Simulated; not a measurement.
# The valence band of CsI as photoemission sees it

Wanted: projected DOS of CsI, weighted into photoemission and X-ray emission spectra, at several levels of theory.

Program: an electronic-structure code. Level of theory: DFT, PBE, plane-wave PAW, default files, scalar-relativistic, in the first sound run; inputs show where later runs differ. Results are calculated unless marked as measured.

## 1. The starting structure

It takes space group Pm-3m (No. 221, cubic). The conventional cell has a = 4.567 Å, b = 4.567 Å, c = 4.567 Å, α = 90.00°, β = 90.00°, γ = 90.00°. Nearest to Cs lie 8 I at 3.95 Å. Nearest to I lie 8 Cs at 3.95 Å. Farther neighbours and most contacts between anions are not listed.

## 2. Self-consistent run, DOS and bands

First the ground state, then the DOS by atom and shell, which the cross sections turn into spectra. The DOS is taken on a denser mesh than the density.

Contents of input.yaml:

```yaml
crystal:
  lattice:
    - [4.5667, 0.0, 0.0]
    - [0.0, 4.5667, 0.0]
    - [0.0, 0.0, 4.5667]
  atoms:
    - { symbol: Cs, position: [0.0, 0.0, 0.0] }
    - { symbol: I, position: [0.5, 0.5, 0.5] }
kpoints:
  mp_grid: { grid: [6, 6, 6] }
  band_path:
    path:
      - [[0.0, 0.0, 0.0], [0.0, 0.5, 0.0], [0.5, 0.5, 0.0], [0.0, 0.0, 0.0], [0.5, 0.5, 0.5], [0.0, 0.5, 0.0]]
      - [[0.5, 0.5, 0.5], [0.5, 0.5, 0.0]]
    npoints: 15
scf:
  occupations: { method: fermi_dirac, width: 0.02 }
  n_extra_bands: 8
hamiltonian:
  xc: pbe
  pseudopotentials: { kind: paw }
output:
  forces: true
  stress: true
  dos:
    projected: true
    de: 0.05
    e_range: [-30, 12]
    nscf_kmesh: { grid: [10, 10, 10] }
  fatbands: true
  write_density: true
  write_potential: true
  elf: true
  volumetric_format: npy
```

Command:

```console
$ dft run input.yaml --threads 2 --pin off --max-ram 4096MiB --backend cpu --events-out ev --progress --plain --runs-dir out
```

Numbers of over 12 decimals in the logs are rounded to 6 here.

The log of the run:

```text
scf.n_extra_bands = 8 over 13 filled bands (N_el = 26.0): the run solves 21 bands
Engine: dft, x86_64-unknown-linux-gnu
Pseudopotentials: kind: paw
Pseudopotential: Cs, paw, valence charge 9, recommended cutoff 420 eV (normal), Cs.paw
Pseudopotential: I, paw, valence charge 17, recommended cutoff 420 eV (normal), I.paw
Functional definition: PBE
  parameter kappa = 0.804
  parameter beta = 0.066725
  exchange = pbe_x(kappa = kappa, mu = beta*pi^2/3)
  correlation = pbe_c(beta = beta)
Crystal: 2 atoms, lattice volume = 95.237 Å³
Basis set: ecut = 420 eV, 1863 PW (Γ), exchange–correlation on 64×64×64 points (8 copies of the dense FFT grid, shifted against one another)
Bands: 21, of which v1, the nominal top of the filled ones, is band 13 counted from 1 (12 counted from 0)
Symmetry: 48 space group operations
Space group: Pm-3m (ITA 221), of the structure as read, at distance tolerance 4.6e-5 Å
k-points: 20 of 216
Non-local potential: Cs, projectors of the file, l = 0: 3, l = 1: 2, l = 2: 2, l = 3: 2
Non-local potential: I, projectors of the file, l = 0: 2, l = 1: 2, l = 2: 2, l = 3: 2
PAW form: soft (Blöchl's): semilocal exchange-correlation on the pseudo side does not see the compensation charge
PAW one-centre angular grid: Cs, 194 points (default); XC on 64 Gauss nodes
PAW one-centre angular grid: I, 590 points (default); XC on 64 Gauss nodes
Initial density: superposition of atomic densities (neutral atoms: chi_scale 0, normalization atom), corrected by the library's trained network
Initial wavefunctions: pseudopotential atomic-orbital guess
Functional: x = pbe(κ = 0.804, μ = 0.219515), c = pbe(β = 0.066725)
SCF iter   1: F=—  HF=-13186.738372 eV  |F-HF|=—  |Δ(HF+E_count)|=         —  Δρ=3.72e-4  dr2=1.03e-4  ethr=1.77e-3  ⟨swp⟩=9.8  Hψ=2602  notcnv=0
preconditioner: auto → Resta (q_TF=auto, 2.197 Å⁻¹)  ε∞=2.4  [insulator: Δε(μ)=3.900 eV  Ē_g=12.209 eV  σ=0.020 eV  W_gap=1.00  n_scr=18 (ndim 8)  ℏωp=14.2 eV  f_vac=0.025  D(μ)=0.00/eV (n_scr^D=0)  ε∞_Penn≈2.4]
SCF iter   2: F=—  HF=-13186.738873 eV  |F-HF|=—  |Δ(HF+E_count)|=   5.01e-4  Δρ=2.31e-4  dr2=4.16e-5  ethr=3.96e-7  ⟨swp⟩=3.2  Hψ=1085  notcnv=0  defer=47
SCF iter   3: F=—  HF=-13186.739124 eV  |F-HF|=—  |Δ(HF+E_count)|=   2.52e-4  Δρ=6.56e-5  dr2=3.57e-6  ethr=1.60e-7  ⟨swp⟩=3.0  Hψ=735  notcnv=0  defer=47
SCF iter   4: F=—  HF=-13186.739125 eV  |F-HF|=—  |Δ(HF+E_count)|=   5.37e-7  Δρ=3.06e-5  dr2=4.23e-7  ethr=1.37e-8  ⟨swp⟩=2.0  Hψ=633  notcnv=0  defer=47
iter 5 did not close the SCF: its close was put off for the readings that it lacked (scf_convergence_deferred on its scf_iter line)
SCF iter   5: F=-13186.739125 eV  HF=-13186.739125 eV  |F-HF|=2.88e-9  |Δ(HF+E_count)|=   4.54e-7  Δρ=4.86e-6  dr2=1.54e-8  ethr=1.63e-9  ⟨swp⟩=2.0  Hψ=633  notcnv=0  defer=47
SCF iter   6: F=-13186.739125 eV  HF=-13186.739125 eV  |F-HF|=2.00e-10  |Δ(HF+E_count)|=   8.13e-9  Δρ=1.53e-6  dr2=1.27e-9  ethr=5.94e-11  ⟨swp⟩=11.4  Hψ=2843  notcnv=0
SCF 1 converged in 6 iterations: F = -13186.739125 eV  dr2 = 1.27e-9
  greatest PAW one-centre occupation: 0.999 electrons in one spin orbital (limit 2), on the I atom at site 1 (counted from 0), in its partial waves of l = 2
NSCF: frozen V_eff on 92 k-points
NSCF: frozen V_eff on 56 k-points
SCF converged after 6 iterations
Free energy (F): -13186.739125 eV
Harris-Foulkes:  -13186.739125 eV  (|F-HF|=2.00e-10)
Internal energy: -13186.739125 eV  (E = F + TS)
E sigma→0 (E₀):  -13186.739125 eV
Fermi energy:    5.939569 eV
--- Per-component energies (eV) ---
  E_band       = -434.282577
  E_kinetic    = 331.752125
  E_local      = -2447.955470  (includes V_loc(G=0)·N_el)
  E_nonlocal   = -60.042180
  E_hartree    = 1218.295055
  E_xc         = -303.040385
  E_vxc        = -255.934439  (∫ρ·V_xc dr)
  E_paw        = -9883.758166  (= ΣΔE_a)
  E_vpaw       = -438.691058  (= ΣTr[D̂ρ^β])
  E_aug_tail   = 0.000003  (compensation charges beyond the density's cutoff)
  E_ewald      = -2041.990108
  E_smearing   = -0.000000  (= −TS)
  E_closure    = 0.000000  (closes the sum)
  Σ components = -13186.739125   (vs F -13186.739125, Δ=0.00e0)
--- Forces (eV/Å), atoms counted from 1 ---
  atom   1  Cs     0.00000000     0.00000000    -0.00000000
  atom   2  I      0.00000000     0.00000000    -0.00000000
  max |Σ_I F_I| component: 4.34e-30 eV/Å
--- Stress (GPa, compression-positive) ---
        0.753623       0.000000       0.000000
        0.000000       0.753623       0.000000
        0.000000       0.000000       0.753623
  P = ⅓ Tr σ = 0.7536 GPa (7.536 kbar)
--- Band table (eV; the first three rows and the last of 20) ---
  k-point 0: bands = [... 9 lower, -3.0905, 3.8963, 3.8963, 3.8963, 7.8713, 8.1778, 8.1778, 11.7670, ... 4 higher]
  k-point 1: bands = [... 9 lower, -3.0748, 3.4280, 3.8598, 3.8598, 8.3422, 8.4412, 8.7888, 11.6737, ... 4 higher]
  k-point 2: bands = [... 9 lower, -3.0429, 2.7216, 3.7844, 3.7844, 8.7966, 9.6135, 10.0849, 11.4576, ... 4 higher]
  k-point 19: bands = [... 9 lower, -3.3419, 2.6826, 2.6826, 2.6826, 11.1701, 11.1701, 11.1701, 11.8555, ... 4 higher]
```

The job ended after 3.1 s (2 threads of Intel Xeon 6975P-C (Granite Rapids), shared host; peak memory 0.42 GiB; 5.8 s of CPU time).

The column dr2 measures how far the density is from self-consistency, as an energy; F and HF (Harris–Foulkes) agree once it is small.

This step gave:

- free energy: -13186.7391 eV
- Fermi energy: 5.940 eV
- symmetry operations: 48
- pressure: 0.7536 GPa
- gap on the k-mesh: 3.890 eV
- zero of energy: valence-band maximum
- share of occupied states in no projected shell: 0.0048 of the occupied states in the window
- gap on the path: 3.890 eV
- least direct gap on the path: 3.975 eV
- valence top on path: 0 eV

The electronic bands at the labelled points (eV, zero at the valence-band maximum; v1 is the highest filled band, c1 the lowest empty one):

```tsv
point	v4	v3	v2	v1	c1	c2	c3
Γ	-7.07	-0.09	-0.09	-0.09	3.89	4.20	4.20
0.47 of the way	-7.04	-0.86	-0.15	-0.15	4.51	4.89	5.31
X	-7.01	-1.55	-0.24	-0.24	5.21	6.50	6.74
0.47 of the way	-6.99	-1.25	-0.55	-0.14	5.03	5.61	6.82
M	-6.97	-0.85	-0.85	0.00	4.26	4.94	6.12
0.53 of the way	-7.02	-0.91	-0.51	-0.14	4.99	5.19	5.87
Γ	-7.07	-0.09	-0.09	-0.09	3.89	4.20	4.20
0.53 of the way	-7.16	-0.75	-0.75	-0.72	6.07	6.08	6.08
R	-7.32	-1.30	-1.30	-1.30	7.19	7.19	7.19
0.47 of the way	-7.19	-1.12	-0.88	-0.54	5.52	5.88	6.07
X	-7.01	-1.55	-0.24	-0.24	5.21	6.50	6.74
jump to R	-7.32	-1.30	-1.30	-1.30	7.19	7.19	7.19
0.53 of the way	-7.13	-1.06	-1.06	-0.68	5.23	6.24	6.40
M	-6.97	-0.85	-0.85	0.00	4.26	4.94	6.12
```

Of the projections kept (Cs s, Cs p, I s, I p, not projected), the largest for each band there; the rest of the weight can lie on other orbitals:

```tsv
point	v4	v3	v2	v1	c1	c2	c3
Γ	Cs p 0.98	I p 0.98	I p 0.98	I p 0.98	Cs s 0.79	not projected 1.00	not projected 1.00
X	Cs p 1.00	I p 0.76	I p 0.98	I p 0.98	not projected 1.00	not projected 1.00	not projected 1.00
M	Cs p 1.00	I p 0.95	I p 0.95	I p 1.00	Cs s 0.67	not projected 1.00	not projected 1.00
Γ	Cs p 0.98	I p 0.98	I p 0.98	I p 0.98	Cs s 0.79	not projected 1.00	not projected 1.00
R	Cs p 1.00	I p 0.97	I p 0.97	I p 0.97	not projected 1.00	not projected 1.00	not projected 1.00
X	Cs p 1.00	I p 0.76	I p 0.98	I p 0.98	not projected 1.00	not projected 1.00	not projected 1.00
```

The electronic bands as a text plot (rows in eV, shown from -8.0 to 7.2 only):

```
    6.9 |      ++++++                       ++++++      +++++
    6.2 |     +++++  ++++++++           ++++++   +++  ++++ + ++++
    5.6 |   +++    ++      +++         ++ ++      ++++++    + +
    5.0 |  +++++++++++++++++++++     ++                 ++   ++++
    4.3 |++++        ++++++    ++++++                          ++
    3.7 |+                       +++
    3.1 |
    2.4 |
    1.8 |
    1.2 |
    0.5 |
   -0.1 |******************************              *****    ***
   -0.7 |  **      *************    ********      *****     *****
   -1.4 |    ********                      *******************
   -2.0 |
   -2.6 |
   -3.3 |
   -3.9 |
   -4.5 |
   -5.2 |
   -5.8 |
   -6.4 |
   -7.1 |********************************************************
   -7.7 |            ******                                  ****
         Γ      X      M          Γ            R        X|R     M
```

The DOS has structure finer than the step of the table below, so its rows give means over 1 eV, whole bins alone (the curve runs from -21.9 to 8.54 eV). Peaks (eV: height): total -20.4: 18.8, -10.6: 8.53, -7.3: 14.3, -7.1: 18.5; Cs 5p -7.3: 13.9, -7.1: 18.3; I 5p -1.1: 6.76, -0.3: 7.12; I 5s -10.6: 8.09; Cs 6s -10.7: 0.610, -1.1: 0.454, 5.4: 0.783, 7.7: 0.392.

* holds the states left over by the projection beside any projected weight of its own. The DOS by E, zero at the valence-band maximum; means over each step; values in states/eV/cell:

```tsv
E (eV)	total	Cs 5p	I 5p	I 5s	Cs 6s	Cs 6p*	Cs 5s
-21	0	0	0	0	0	0	0
-20	2.00	2.3e-4	0.00661	1.5e-4	0.0367	0	1.96
-19	0	0	0	0	0	0	0
-18	0	0	0	0	0	0	0
-17	0	0	0	0	0	0	0
-16	0	0	0	0	0	0	0
-15	0	0	0	0	0	0	0
-14	0	0	0	0	0	0	0
-13	0	0	0	0	0	0	0
-12	0	0	0	0	0	0	0
-11	1.46	0.0248	0.00114	1.35	0.0847	0.00113	0
-10	0.536	0.00457	5.8e-4	0.523	0.00726	5.7e-4	0
-9	0	0	0	0	0	0	0
-8	0.0102	0.00977	3.8e-4	1.8e-5	5.0e-6	0	0
-7	5.99	5.85	0.0702	0.0395	0.0276	0.00184	0
-6	0	0	0	0	0	0	0
-5	0	0	0	0	0	0	0
-4	0	0	0	0	0	0	0
-3	0	0	0	0	0	0	0
-2	0.0141	0	0.0111	2.5e-5	0.00289	1.5e-4	0
-1	3.66	0	3.37	0.00759	0.175	0.111	0
0	2.32	0	2.27	0.00130	0.00766	0.0469	0
1	0	0	0	0	0	0	0
2	0	0	0	0	0	0	0
3	0	0	0	0	0	0	0
4	0.129	0	0.00231	0.00635	0.0476	0.0726	0
5	2.41	0	0.0596	0.0370	0.518	1.80	0
6	3.31	0	0.0573	0.0172	0.356	2.87	0
7	3.10	0	0.0509	0.00461	0.154	2.89	0
8	2.97	0	0.0570	0.00479	0.273	2.64	0
```

Sums over each group's atoms; a table of it gives point samples, which can step over narrow peaks. DOS of the group against E, zero at the valence-band maximum; values in states/eV:

```tsv
E (eV)	Cs1: Cs 5p	I2: I 5p	I2: I 5s	Cs1: Cs 6s	Cs1: Cs 5s
-8	0	0	0	0	0
-7	10.5	0.0385	0.0371	0.0352	0
-6	0	0	0	0	0
-5	0	0	0	0	0
-4	0	0	0	0	0
-3	0	0	0	0	0
-2	0	0	0	0	0
-1	0	5.97	0.0141	0.357	0
0	0	0.423	3.6e-5	9.3e-5	0
1	0	0	0	0	0
2	0	0	0	0	0
3	0	0	0	0	0
4	0	2.4e-4	0.00217	0.00920	0
5	0	0.0688	0.0386	0.543	0
6	0	0.0396	0.0111	0.232	0
7	0	0.0424	0.00207	0.0773	0
8	0	0.0553	0.00384	0.285	0
```

This run's widths, added to any smearing of the DOS itself: Gaussian 0.1 eV, Lorentzian 0.1 eV. The intensity by binding energy, zero at the valence-band maximum; values in % of the maximum within 13 eV:

```tsv
binding energy (eV)	21.2 eV	60 eV	600 eV	1486.7 eV	9251.7 eV
-1	0.172	0.205	0.243	0.236	0.224
0	5.30	6.28	7.55	7.34	6.82
1	20.2	24.3	29.0	28.2	26.4
2	0.304	0.366	0.429	0.417	0.397
3	0.121	0.142	0.159	0.155	0.154
4	0.116	0.132	0.139	0.137	0.140
5	0.194	0.210	0.214	0.212	0.219
6	0.623	0.643	0.644	0.642	0.653
7	68.3	68.2	68.2	68.2	68.1
8	1.36	1.42	1.41	1.41	1.45
9	0.259	0.395	0.378	0.366	0.463
10	-	1.24	1.08	0.983	1.79
11	-	1.94	1.68	1.51	2.86
12	-	0.198	0.178	0.164	0.278
13	-	0.0871	0.0804	0.0751	0.119
14	-	0.0557	0.0527	0.0495	0.0765
15	-	0.0440	0.0426	0.0399	0.0626
16	-	0.0418	0.0413	0.0385	0.0631
17	-	0.0493	0.0496	0.0459	0.0801
18	-	0.0785	0.0800	0.0735	0.136
19	-	0.209	0.215	0.196	0.381
20	-	3.60	3.71	3.38	6.67
21	-	0.820	0.845	0.770	1.52
```

Maxima picked by a test of local sharpness, so broad peaks and shoulders can be missing; peaks within 0.45 eV of a curve's cut are left out. Valence peaks, by row:

```tsv
photon energy (eV)	binding energy (eV)	height (% of the maximum within 13 eV)	main shell	its share (%)
21.2	7.236	97.98	Cs 5p	99.33
21.2	7.086	100	Cs 5p	99.67
21.2	1.036	21.38	I 5p	99.79
21.2	0.2362	24	I 5p	99.88
60	20.34	95.13	Cs 5s	99.63
60	10.59	60.99	I 5s	97.7
60	7.236	98.47	Cs 5p	98.01
60	7.086	100	Cs 5p	98.84
60	1.036	25.83	I 5p	97.74
60	0.2362	28.47	I 5p	99.66
600	20.34	98.1	Cs 5s	99.69
600	10.59	52.46	I 5s	97.64
600	7.236	98.49	Cs 5p	98.04
600	7.086	100	Cs 5p	98.89
600	1.036	30.8	I 5p	98.66
600	0.2362	34.24	I 5p	99.73
1487	20.34	89.26	Cs 5s	99.68
1487	10.59	47.19	I 5s	97.43
1487	7.236	98.44	Cs 5p	98.17
1487	7.086	100	Cs 5p	98.97
1487	1.036	29.91	I 5p	98.74
1487	0.2362	33.27	I 5p	99.74
9252	20.34	176.4	Cs 5s	99.79
9252	10.59	90.79	I 5s	98.45
9252	7.236	98.71	Cs 5p	97.39
9252	7.086	100	Cs 5p	98.46
9252	1.036	28.04	I 5p	97.63
9252	0.2362	30.89	I 5p	99.6
```

Sums over each group's atoms; left-over states aren't shared out by site. Site centres, by row:

```tsv
group	element	shell	occupied states	centre of occupied part (eV)	centre up to the window's top (eV)
Cs1	Cs	5s	1.956	-20.33	-20.33
Cs1	Cs	6s	0.3424	-6.186	3.613
Cs1	Cs	5p	5.89	-7.202	-7.202
I2	I	5s	1.924	-10.44	-9.884
I2	I	5p	5.726	-0.7641	-0.4863
```

The broadened DOS, unweighted empty DOS by E, zero at the valence-band maximum; read off at these points:

E (eV), broadened DOS, unweighted empty DOS (states/eV/cell) and a bar:
```
    -0.96       0.00 
    -0.76       0.00 
    -0.46       0.00 
    -0.26       0.00 
     0.04       0.00 
     0.24       0.00 
     0.44       0.00 
     0.74       0.00 
     0.94       0.00 
     1.24       0.00 
     1.44       0.00 
     1.64       0.00 
     1.94       0.00 
     2.14       0.00 
     2.44       0.00 
     2.64       0.00 
     2.84       0.00 
     3.14       0.00 
     3.34       0.00 
     3.64       0.00 
     3.84       0.02 
     4.14       0.16 #
     4.34       0.45 ####
     4.54       0.91 #######
     4.84       1.89 ###############
     5.04       2.66 #####################
     5.34       3.31 ##########################
     5.44       3.35 ###########################
     5.54       3.29 ##########################
     5.74       3.00 ########################
     6.04       3.06 ########################
     6.24       3.53 ############################
     6.34       3.53 ############################
     6.54       3.06 ########################
     6.74       2.83 ######################
     6.94       3.01 ########################
     7.24       3.41 ###########################
     7.44       3.76 ##############################
     7.54       3.77 ##############################
     7.74       3.48 ############################
     7.94       3.11 #########################
```

Valence density in the ac plane at fractional y = 0.000, with atoms of Cs within 0.2 Å of it. It is the smooth field of the valence electrons, not physical close to the nuclei.

Ten even steps from '0' (0.0 e/Å³) to '9' (1.1 e/Å³), each cell a mean:
```
37951000002795
99731000001589
86410000000257
22100000000012
00000000000000
00000000000000
00000000000000
00000000000000
00000000000000
11000000000011
54210000000135
99620000001479
58941000002697
05951000002893
```
Columns run along a (4.6 Å), rows up along c (4.6 Å). Atoms in or near the plane, at fractional coordinates: Cs at (0.00, 0.00).

ELF in the ac plane at fractional y = 0.000, with atoms of Cs within 0.2 Å of it. It is the smooth field of the valence electrons, not physical close to the nuclei.

Ten even steps from '0' (0.01) to '9' (0.89), each cell a mean:
```
14997200048982
78995100027998
99972000004899
98620000001478
54200000000024
00000000000000
00000000000000
00000000000000
22000000000012
77410000000257
99851000002799
99984000026999
36997200048984
03997200059971
```
Columns run along a (4.6 Å), rows up along c (4.6 Å). Atoms in or near the plane, at fractional coordinates: Cs at (0.00, 0.00).

Electrostatic potential energy in the ac plane at fractional y = 0.000, with atoms of Cs within 0.2 Å of it. With pseudopotentials it is smooth inside the atoms' cores, unlike the true potential.

Ten even steps from '0' (-20 eV) to '9' (10 eV), each cell a mean:
```
10037899986100
00158999987300
12578999998631
67789999999876
88899999999988
99999999999999
99999999999999
99999999999999
88999999999998
77889999999887
34688999998753
00268999987510
00047899987200
10037899986101
```
Columns run along a (4.6 Å; values clipped at the 3rd and 97th percentile), rows up along c (4.6 Å). Atoms in or near the plane, at fractional coordinates: Cs at (0.00, 0.00).

Recipe: projected DOS times atomic cross section and asymmetry factor (linear light, 0° from the polarisation), occupied states only, Fermi edge at 20 K, a Lorentzian width of 0.1 eV growing by 0 eV per eV of binding energy, and a resolution of 0.1 eV. Curves are cut 10 eV under the photon energy, above any shell that the free atom's threshold puts out of reach, or at the lower edge of the window: 9.4 eV at 21.2 eV, 21.9 eV at 60 eV, 21.9 eV at 600 eV, 21.9 eV at 1486.7 eV and 21.9 eV at 9251.7 eV. A star in tables and legends marks shells that hold the states left over by the projection (0.5 % of the filled ones), a stand-in for orbitals that the files don't project on. Matrix elements of the solid and inelastic losses aren't modelled, nor non-dipole terms, which matter above 3 keV.

How the area divides among the shells (%):

```tsv
shell	21.2 eV	60 eV	600 eV	1486.7 eV	9251.7 eV
Cs 5s	0.0	18.0	18.0	17.1	26.6
Cs 5p	68.3	42.0	40.9	42.5	33.4
I 5s	0.0	16.5	13.8	12.8	19.7
I 5p	31.7	23.2	27.1	27.4	20.0
```

At this level the gap is 3.89 eV on the path.

[end of part 1 of 3]

[Logs are printed without paths, hosts, clocks, repeated set-up lines and the standing remarks that a program may print on its own settings, such as how far it seeks lower states.]

[Hosts, paths, dates, database ids (printed as entryN), source tags and the programs' standing remarks are cut or masked in the printed files.]

[Maps of the electrostatic potential energy from the program leave out the sawtooth potential of an applied field or a dipole correction, so their vacuum need not be flat; work functions include it.]

[Peak lists hold at most the 14 tallest peaks of each spectrum; further lines can be left out.]
